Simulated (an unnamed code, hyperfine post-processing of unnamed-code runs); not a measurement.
# A contact shift by hand: 13C in MnCO3

A spin-polarised calculation (DFT, PBEsol+U, plane-wave PAW, default files (PAW set soft_2), collinear spin, scalar-relativistic; the unnamed code) with all Mn moments parallel (S = 2.5 each) puts a spin density ρ↑ − ρ↓ of 0.1479 e/Å³, counted along the moments, at one C nucleus (6 Mn through links of 120° (6)). Take g = 2, spin-only moments and Θ = 0 K (a pure Curie law); γ/2π of 13C is 10.7084 MHz/T.

**Task.** Find the contact field, the hyperfine constant and the contact shift at 320 K and 400 K, supposing that the crystal is a paramagnet with these local moments at both.

1. A spin density ρ_s carries a moment density μB ρ_s, and the contact field is B_c = (2μ₀/3) μB ρ_s. For 1 e/Å³ that is 7.769 T, so B_c = 1.149 T.

2. With H = A S·I summed over the ions, A = γB_c/(2πS) = 10.7084 × 1.149 / 2.5 = 4.92 MHz.

3. In a field B0 the paramagnet reaches only a fraction of saturation, M/M_sat = g μB (S + 1) B0 / [3 k_B (T − Θ)]. At 320 K this is 4.8979e-03 per tesla, or 2.30 % at 4.7 T.

4. The shift is that fraction of B_c over B0, so B0 drops out: δ = 1.149 × 4.8979e-03 × 10⁶ = 5630 ppm at 320 K.

5. At 400 K it scales by (320 − Θ)/(400 − Θ) = 0.800, to 4500 ppm.

6. The sign says that the spin at the nucleus is parallel to the Mn moments, as where half-filled orbitals delocalise onto the site. Over this level and the 2 others of the session's ladder with the same moment and an open gap (any hybrids aside), the field runs from 0.961 to 1.39 T. Spin flips in this cell gave a rough Θ of -73 K, not relied on, which would scale the first shift by 0.82. Orbital and pseudocontact parts are not included.

Run time: 15 s on 4 threads of Arm Neoverse V2, shared host (unnamed code, SCF and fields at the nuclei, PBEsol+U, spin-polarised, MnCO3, 10 atoms, k-mesh 6×6×6, cutoff 420 eV).

[Hosts, paths, dates, database ids (printed as entryN), source tags and the programs' standing remarks are cut or masked in the printed files.]
